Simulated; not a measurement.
# Bi (R-3m, 2 atoms in the cell): energy less the reference against volume, fitted and tested on a withheld row

The database entry behind the starting cell lists a temperature near 78 K, so it need not match the best structure at ambient conditions.

System: Bi (R-3m, 2 atoms in the cell), 2 Bi in the cell. From the study “Bi (R-3m, 2 atoms in the cell): zone-centre modes under pressure”.

Method: DFT LDA, scalar-relativistic, plane waves, PAW; PAW set soft_1. Settings shared by all rows: cutoff 420 eV, 12×12×12 k-mesh. Spin-orbit coupling is left out, which can matter for the heavy elements here. The PAW files were made for PBE; the program adapts parts of them to the functional of the run, but their partial waves stay those of PBE, an approximation that was not tested in this session. Only the zone centre was solved, so an instability at another wavevector cannot show here.

Each row is one cell with its response, relaxed at fixed volume as far as symmetry leaves anything free; energies are extrapolated to zero smearing, and E0 is that at rest; shape and atoms are relaxed in each cell where symmetry leaves them free; all runs use 12×12×12 k points and Methfessel-Paxton smearing of 0.2 eV.

Computed values, one withheld:

```tsv
volume (Å³/atom)	energy less the reference (meV/atom)
30.171	56.88
30.841	34.61
31.512	18.50
32.182	7.81
32.852	1.85
33.188	?
33.523	0.00
34.193	1.68
34.864	6.37
35.534	13.61
```

**Question.** Fit the rows given and predict the energy less the reference at volume = 33.188 Å³/atom.

**Law.** Energy against volume follows the Birch–Murnaghan form, which is a polynomial in the Eulerian strain: third order, a cubic in t = (V/33.188)^(−2/3) − 1. In symbols, E = c0 + c1 t + c2 t² + c3 t³, with energy less the reference in meV/atom.

**Fit.** Least squares on 9 rows gives c0 = 0.47239, c1 = 137.506, c2 = 10251.9 and c3 = 11661.4.

```tsv
volume (Å³/atom)	t	computed	fit	computed − fit
30.171	0.0656	56.88	56.903	-0.023
30.841	0.050111	34.61	34.574	0.036
31.512	0.03515	18.50	18.479	0.021
32.182	0.020733	7.81	7.834	-0.024
32.852	0.0068069	1.85	1.887	-0.037
33.523	-0.0066732	0.00	0.008	-0.008
34.193	-0.019692	1.68	1.651	0.029
34.864	-0.032311	6.37	6.339	0.031
35.534	-0.044513	13.61	13.636	-0.026
```

The slope vanishes at t = -0.006785, so the minimum lies at V = 33.188 × (1 + t)^(−3/2) = 33.53 Å³/atom. There B = V d²E/dV² = (4/9)(1 + t)² (d²E/dt²) / V = 42 GPa.

**Prediction.** At volume = 33.188 Å³/atom, t = 0, so the law predicts 0.472 meV/atom. The computed value is 0.45 meV/atom, 0.022 below the prediction. The row lies between fitted rows, so this is an interpolation. The miss is about equal to the rms residual of the fit, 0.027.

Measured cost of this study's runs, whether or not they are used above (LDA, Bi, 2 atoms, k-mesh 12×12×12, cutoff 420 eV), all on 4 threads of Arm Neoverse V2, shared host:

| run | runs | wall time |
| --- | --- | --- |
| cell relaxation | 11 | 11 to 16 s each |
| DFPT phonons | 10 | 26 to 32 s each |

[Logs are printed without paths, hosts, clocks, repeated set-up lines and the standing remarks that a program may print on its own settings, such as how far it seeks lower states.]

[Hosts, paths, dates, database ids (printed as entryN), source tags and the programs' standing remarks are cut or masked in the printed files.]
